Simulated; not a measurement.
# LiF (Fm-3m): V_Li-H2, q = +2, part 2 of 2

One charge state (+2) of a complex in LiF (Fm-3m), run in a cell of 54 host atoms with 1 Li taken out and 2 H put in.

Plane-wave PAW DFT, PBEsol; relaxation and single points of a defect supercell at fixed charge in a uniform background.

So far: The structure; Relaxation, PBEsol.

## 2. Relaxation, PBEsol (continued)

Level of this step: plane-wave PAW DFT, PBEsol; relaxation of all atoms of a defect supercell at fixed charge in a uniform background; PAW set soft_1.

Step by step:

```csv
step,energy less that of the first step (eV),largest force component (eV/Å)
1,0.0000,2.1885
2,-1.1748,1.7184
3,-2.0335,0.8901
4,-2.4037,0.7096
5,-2.5894,0.1841
6,-2.6528,0.0641
7,-2.6546,0.0058
```

The atoms that moved most (Å, from the sites as typed, ahead of the random displacement, the mean shift of all atoms taken out):

```
atom      dx      dy      dz  length
 H55   0.001   0.197   0.787   0.812
 H54   0.001   0.786   0.199   0.811
 F46   0.001  -0.264  -0.155   0.306
 F50   0.001  -0.157  -0.263   0.306
 F28   0.000   0.118   0.227   0.256
 F32  -0.001   0.225   0.119   0.255
Li37   0.000  -0.160   0.123   0.202
Li47   0.000   0.122  -0.158   0.200
```

The largest force component ends at 0.0058 eV/Å, within the tolerance of 0.02 eV/Å. The energy fell by 2.65 eV, counted from the randomly displaced start.

Neighbours of the ideal centre at the end:

| atom | distance (Å) |
| --- | --- |
| H54 | 1.134 |
| H55 | 1.144 |
| F46 | 1.744 |
| F50 | 1.752 |
| F28 | 1.776 |
| F32 | 1.784 |
| F44 | 2.189 |
| F34 | 2.195 |

Neighbours of the added atoms: H54: F28 1.16, F46 1.16, Li47 1.89 Å; H55: F50 1.16, F32 1.16, Li37 1.89 Å.

Among the atoms that came to bonding distance: F46–H54 1.16 Å (from 2.25); F50–H55 1.16 Å (from 2.25).

## 3. Levels and charges at this geometry

The relaxed structure is kept and the sampling changed to a 2×2×2 shifted mesh. This run also reports how far each state near the gap is spread, and the spin density at the nuclei.

The sampling is now a 2×2×2 shifted mesh.

Contents of qp2_M1.point/input.yaml:

```yaml
crystal:
  checkpoint: "../qp2_M1.relax.run"
  host: checkpoint
total_charge: 2
basis:
  ecutwfc: 420
  xc_grid: 2
hamiltonian:
  xc: pbesol
  pseudopotentials: { kind: paw, paw: { folder: soft_1 }, xc_functional: pbe }
kpoints:
  mp_grid: { grid: [2, 2, 2], shift: [0.5, 0.5, 0.5] }
magnetization:
  spin_polarized: true
  initial_magnetization: 1
  spin_locking: { lock_magnetization: hard }
scf:
  occupations: { method: fermi_dirac, width: 0.01 }
  max_iter: 100
output:
  forces: true
  eigenvalues: true
  charged_corrections:
    epsilon: 2.09
    static_epsilon: 9.46
    defect_position: [0.666667, 0.666667, 0.333333]
  eigenstates: { localisation: true }
  populations: true
  efg: {}
checkpoint:
  read: "../qp2_M1.relax.run"
  write: "../qp2_M1.point.run"
  compress: false
  write_wavefunctions: false
  write_every: 100000
```

Run with:

```
> dft run input.yaml --threads 4 --pin off --max-ram 7536MiB --backend cpu --events-out ev --progress --plain --runs-dir out
```

Numbers of over 12 decimals in the logs are rounded to 6 here.

Log:

```text
[...]
crystal.checkpoint: the structure is that of <dir>, a `relax` run, at its step 7: its result, under pbesol at a charge of 2 e; 55 atoms read, 0 with a starting moment; crystal.structure_sha256 for this input is
[...]
Crystal: 55 atoms, lattice volume = 434.138 Å³
Basis set: ecut = 420 eV, 8441 PW (Γ), exchange–correlation on 120×120×120 points (8 copies of the dense FFT grid, shifted against one another)
Bands: 189, of which v1, the nominal top of the filled ones, is band 134 counted from 1 (133 counted from 0)
Symmetry: 1 space group operations
[...]
k-points: 4 of 8 (time reversal used)
[...]
Stability of the state it starts from, as read at its close in the collinear treatment: not read negative (Ritz values of 1 − χ₀K, real part plus size of imaginary part, from 0.98 to 1.0, by its mixing steps under no symmetry); [...]
Starting moments: Σ|m| = 1 μB on 55 of 55 sites; this step starts from the density that it was given
[...]
iter 1 solved again at ethr=4.41e-5 eV; its pass at ethr=3.10e-3 eV (dr2=1.18e-1 eV) is discarded
SCF iter   1: F=—  HF=-27007.383292 eV  |F-HF|=—  |Δ(HF+E_count)|=         —  Δρ=5.89e-3 (↑4.01e-4 ↓5.89e-3)  dr2=1.16e-1  dr2_m=3.46e-2  M=1.000 μB ∫|m|=1.073 μB  β_m=0.30  ethr=4.41e-5  ⟨swp⟩=14.2  Hψ=13154  notcnv=0  defer=7
[...]
spin=Collinear: Kerker preconditioning applied to the charge; magnetization (m = ρ↑ − ρ↓) channel mixes plain (no charge-response kernel on spin).
SCF iter   2: F=—  HF=-27007.375732 eV  |F-HF|=—  |Δ(HF+E_count)|=   7.56e-3  Δρ=3.18e-3 (↑7.06e-4 ↓3.18e-3)  dr2=1.57e-2  dr2_m=1.02e-2  M=1.000 μB ∫|m|=1.067 μB  β_m=0.35  ethr=4.36e-5  ⟨swp⟩=2.6  Hψ=1889  notcnv=0  defer=123
[...]
SCF iter  22: F=-27007.373918 eV  HF=-27007.373918 eV  |F-HF|=9.50e-10  |Δ(HF+E_count)|=  5.35e-10  Δρ=1.57e-7 (↑1.28e-7 ↓1.57e-7)  dr2=1.25e-9  dr2_m=1.60e-11  M=1.000 μB ∫|m|=1.067 μB  ethr=1.42e-12  ⟨swp⟩=2.0  Hψ=2612  notcnv=0
SCF 1 converged in 22 iterations: F = -27007.373918 eV  dr2 = 1.25e-9
[...]
SCF converged after 22 iterations
[...]
Magnetization: 1.0000 μB (134.0000 up, 133.0000 down)
Absolute magnetization: 1.0667 μB (∫|ρ↑−ρ↓|, with the PAW one-centre terms)
[...]
Per-site moments (μB) at R_I (Å): [(-0.000220251, 0.803718), (0.040421, 0.803762), (-0.000236754, 0.819337), [... 52 left out ...]
Free energy (F): -27007.373918 eV
[...]
Internal energy: -27007.368200 eV  (E = F + TS)
E sigma→0 (E₀):  -27007.371059 eV
Entropy (-TS):   -0.005719 eV (-0.104 meV/atom)
Fermi energy:    0.862030 (↑ 5.318812, ↓ 0.861911) eV
[...]
--- Forces (eV/Å), atoms counted from 1 ---
  atom   1  Li     0.00393276     0.03734722     0.02685619
  atom   2  F      0.02722133    -0.01645623     0.02205766
  [... 12 atoms left out ...]
  atom  15  Li    -0.00901057     0.02901544     0.02747280
  [... 12 atoms left out ...]
  atom  28  F     -0.00776710    -0.00144143     0.00420945
  [... 3 atoms left out ...]
  atom  32  F     -0.00796291     0.00335397    -0.00436968
  atom  33  Li     0.00776705    -0.02677672    -0.02721450
  atom  34  F     -0.05540862     0.00084941    -0.00805927
  [... 9 atoms left out ...]
  atom  44  F      0.05485465     0.00653129     0.00165632
  [... 1 atom left out ...]
  atom  46  F      0.00624091    -0.00339673     0.00136102
  [... 3 atoms left out ...]
  atom  50  F      0.00676303     0.00481573    -0.00217980
  [... 3 atoms left out ...]
  atom  54  H     -0.00068931     0.00186103    -0.00263241
  atom  55  H     -0.00052922    -0.00326091     0.00132145
  max |Σ_I F_I| component: 9.42e-7 eV/Å
--- PAW observables at the nuclei: V_zz in 10²¹ V/m², potentials from the cell's mean, atoms counted from 1 ---
  [... 28 lines on atoms farther from the defect left out ...]
  atom  15  Li V_zz =    +0.113062   η = 0.8798   by run symmetry: allowed
            electrostatic potential = -166.354501 V   contact ρ = 92.936750 e/Å³   contact ρ_s (e/Å³): all electrons -0.003496, valence -0.003458
  [... 24 lines on atoms farther from the defect left out ...]
  atom  28  F  V_zz =   +10.908943   η = 0.0738   by run symmetry: allowed
[...]
atom  32  F  V_zz =   +10.905350   η = 0.0738   by run symmetry: allowed
[...]
atom  33  Li V_zz =    +0.112682   η = 0.8794   by run symmetry: allowed
[...]
atom  34  F  V_zz =    -1.694549   η = 0.9542   by run symmetry: allowed
[...]
atom  44  F  V_zz =    -1.667789   η = 0.9256   by run symmetry: allowed
[...]
atom  46  F  V_zz =   +10.894654   η = 0.0739   by run symmetry: allowed
[...]
atom  50  F  V_zz =   +10.904442   η = 0.0737   by run symmetry: allowed
[...]
atom  54  H  V_zz =    +0.568496   η = 0.5362   by run symmetry: allowed
[...]
atom  55  H  V_zz =    +0.569612   η = 0.5339   by run symmetry: allowed
[...]
--- Charged-cell corrections in eV (Makov–Payne, q = +2.000 e, ε = 2.090 of the electrons, 9.460 with the ions) ---
[...]
E_corr1          = +5.256127  (monopole, q²α_M/2εL)
  F Makov-Payne    = n/a  (the rows are of the electrons' constant alone; dft place-levels tells what screens the charge)
[...]
--- Band table (eV; the first three rows and the last of 8) ---
[...]
[... further k-points left out ...]
--- Löwdin populations: 55 sites ---
  site symbol       q [e]    m [muB]
     0     Li      2.2094    -0.0008
     1      F      7.6827     0.0437
  [... 12 atoms left out ...]
    14     Li      2.2107    -0.0009
  [... 12 atoms left out ...]
    27      F      7.5352     0.0062
  [... 3 atoms left out ...]
    31      F      7.5354     0.0060
    32     Li      2.2107    -0.0009
    33      F      7.6708     0.0714
  [... 9 atoms left out ...]
    43      F      7.6719     0.0700
  [... 1 atom left out ...]
    45      F      7.5354     0.0062
  [... 3 atoms left out ...]
    49      F      7.5354     0.0060
  [... 3 atoms left out ...]
    53      H      0.5720    -0.0003
    54      H      0.5719    -0.0003
  spilling = 0.005461 (of n_electrons = 267.000000)
```

Elapsed: 87 s, on 4 threads of Arm Neoverse V1, shared host; peak memory 1.9 GiB.

The column dr2 measures how far the density is from self-consistency, as an energy; F and HF (Harris–Foulkes) agree once it is small.

Under PBEsol at a 2×2×2 shifted mesh the largest force component on this structure is 0.06 eV/Å.

From eigenstates.tsv, first k-point; energies on the run's zero. The participation number counts the atoms that a state is spread over, of 55; bands count from 0.

| spin | band | energy (eV) | occupation | participation | largest share on | share |
| --- | --- | --- | --- | --- | --- | --- |
| down | 127 | 0.744 | 1.00 | 16.9 | F20 | 0.08 |
| down | 128 | 0.762 | 1.00 | 18.4 | F34 | 0.10 |
| down | 129 | 0.799 | 1.00 | 17.0 | F34 | 0.12 |
| down | 130 | 0.802 | 1.00 | 13.8 | F8 | 0.10 |
| down | 131 | 0.839 | 0.91 | 14.5 | F34 | 0.11 |
| down | 132 | 0.858 | 0.59 | 23.6 | F34 | 0.08 |
| down | 133 | 0.916 | 0.01 | 20.3 | F10 | 0.09 |
| down | 134 | 9.831 | 0.00 | 39.7 | H54 | 0.06 |
| down | 135 | 11.087 | 0.00 | 47.6 | F6 | 0.03 |
| down | 136 | 11.146 | 0.00 | 33.2 | Li15 | 0.06 |
| down | 137 | 11.578 | 0.00 | 48.0 | F6 | 0.04 |
| up | 128 | 0.687 | 1.00 | 21.0 | F44 | 0.07 |
| up | 129 | 0.697 | 1.00 | 14.1 | F16 | 0.09 |
| up | 130 | 0.719 | 1.00 | 18.0 | F34 | 0.11 |
| up | 131 | 0.735 | 1.00 | 14.5 | F34 | 0.11 |
| up | 132 | 0.779 | 1.00 | 25.5 | F44 | 0.06 |
| up | 133 | 0.800 | 1.00 | 22.3 | F10 | 0.07 |
| up | 134 | 9.823 | 0.00 | 39.7 | H54 | 0.06 |
| up | 135 | 11.078 | 0.00 | 47.5 | F6 | 0.03 |
| up | 136 | 11.139 | 0.00 | 33.2 | Li15 | 0.06 |
| up | 137 | 11.568 | 0.00 | 48.1 | F6 | 0.03 |
| up | 138 | 11.702 | 0.00 | 50.1 | Li41 | 0.03 |

Löwdin populations of the atoms near the centre, and their excess over far atoms of the same element, which can also hold differences between inequivalent host sites (the log counts sites from 0):

```
atom  distance from the centre (Å)  electrons  excess
 H54                          1.13      0.572       -
 H55                          1.14      0.572       -
 F46                          1.74      7.535  -0.149
 F50                          1.75      7.535  -0.149
 F28                          1.78      7.535  -0.149
 F32                          1.78      7.535  -0.149
 F44                          2.19      7.672  -0.013
 F34                          2.19      7.671  -0.014
```

The largest moments in the atoms' spheres: F34 0.06, F44 0.06, F10 0.06, F14 0.06, F26 0.05, F51 0.05 μB.

Isotropic hyperfine couplings from the contact spin densities (Fermi contact term with core polarisation, no dipolar part), the largest:

```
atom  isotope  distance from the centre (Å)  contact spin density (e/Å³)  A (MHz)
 F10      19F                          4.45                       0.0128      8.0
 F14      19F                          4.45                       0.0127      7.9
 F34      19F                          2.19                       0.0121      7.6
 F44      19F                          2.19                       0.0119      7.4
 F26      19F                          3.44                      0.00816      5.1
 F51      19F                          3.41                      0.00802      5.0
  F6      19F                          5.99                      0.00708      4.4
  F4      19F                          4.40                      0.00684      4.3
 F22      19F                          4.43                      0.00669      4.2
 F12      19F                          4.43                      0.00666      4.2
```

From the caveats of place-levels on the PBEsol run of this state at a 2×2×2 shifted mesh, each cut to its opening words:

- charge +2 (1 μB): it parts from the run at its places by a charge that spreads by about 2.6 Å along one vector (1.2 Å or more is wide), by its potential at epsilon 2.09, taken [...]
- charge +2 (1 μB): a band-filling correction moves a carrier to the host's band edge, which changes its energy by -0.536 eV
- charge +2 (1 μB): its alignment with the host at atomic sites is doubtful: the cell is too small to show whether the defect's potential has decayed: take a larger one

## 4. What came out

- charge: +2
- total moment: 1.00 μB, locked in the input
- energy gained in the first finished relaxation of this state as set up: 2.65 eV, from the start as set up
- largest displacement from the places given at the start: 0.81 Å
- atoms nearest to the centre: H 1.13, H 1.14, F 1.74, F 1.75, F 1.78, F 1.78 Å
- states at the filling edge: filled in part
- largest moment in an atom's sphere: 0.06 μB on F34; 3 others come within a tenth of that

In words: At charge +2 the cell relaxes by 2.65 eV from its start (a figure that depends in part on that start) in its first finished relaxation; after the last one (PBEsol) atoms stand up to 0.81 Å from the places given at the start. place-levels (PBEsol) holds charge +2 at 1 μB, and puts (+2/+1) at 0.00 eV (with band filling) above the valence top, with a gap of 9.06 eV. The energy fell by 2.655 eV from the randomly displaced start; against the sites as typed, H55 ends farthest off, by 0.81 Å, once the mean shift is taken out. Against a neutral run at the same places, place-levels reads the difference in charge as wide (2.60 Å where it is widest against the cell, wide from 1.20 Å); the carrier so read can be that of either run. Under PBEsol at a 2×2×2 shifted mesh, some levels at the filling edge are filled in part, under a smearing of 0.01 eV. Under PBEsol at a 2×2×2 shifted mesh, the place-levels run that reads this state adds a band-filling term of -0.54 eV, which it does where it finds carriers beyond a band edge of the host. Under PBEsol the spin or a carrier reads as spread out; as far as it is, those hyperfine couplings shrink as the cell grows and aren't those of a centre alone. Keep in mind: the images are only 8.5 Å apart; PBEsol makes the gap too small and tends to spread out bound carriers.

[Logs are printed without paths, hosts, clocks, repeated set-up lines and the standing remarks that a program may print on its own settings, such as how far it seeks lower states.]

[Hosts, paths, dates, database ids (printed as entryN), source tags and the programs' standing remarks are cut or masked in the printed files.]

[A defect's name tells the site on which it was built; relaxed atoms can leave that site.]

[For some hosts the program warned that the k-mesh of the response run may be too coarse for force constants and the static dielectric constant; such warnings are not shown here.]
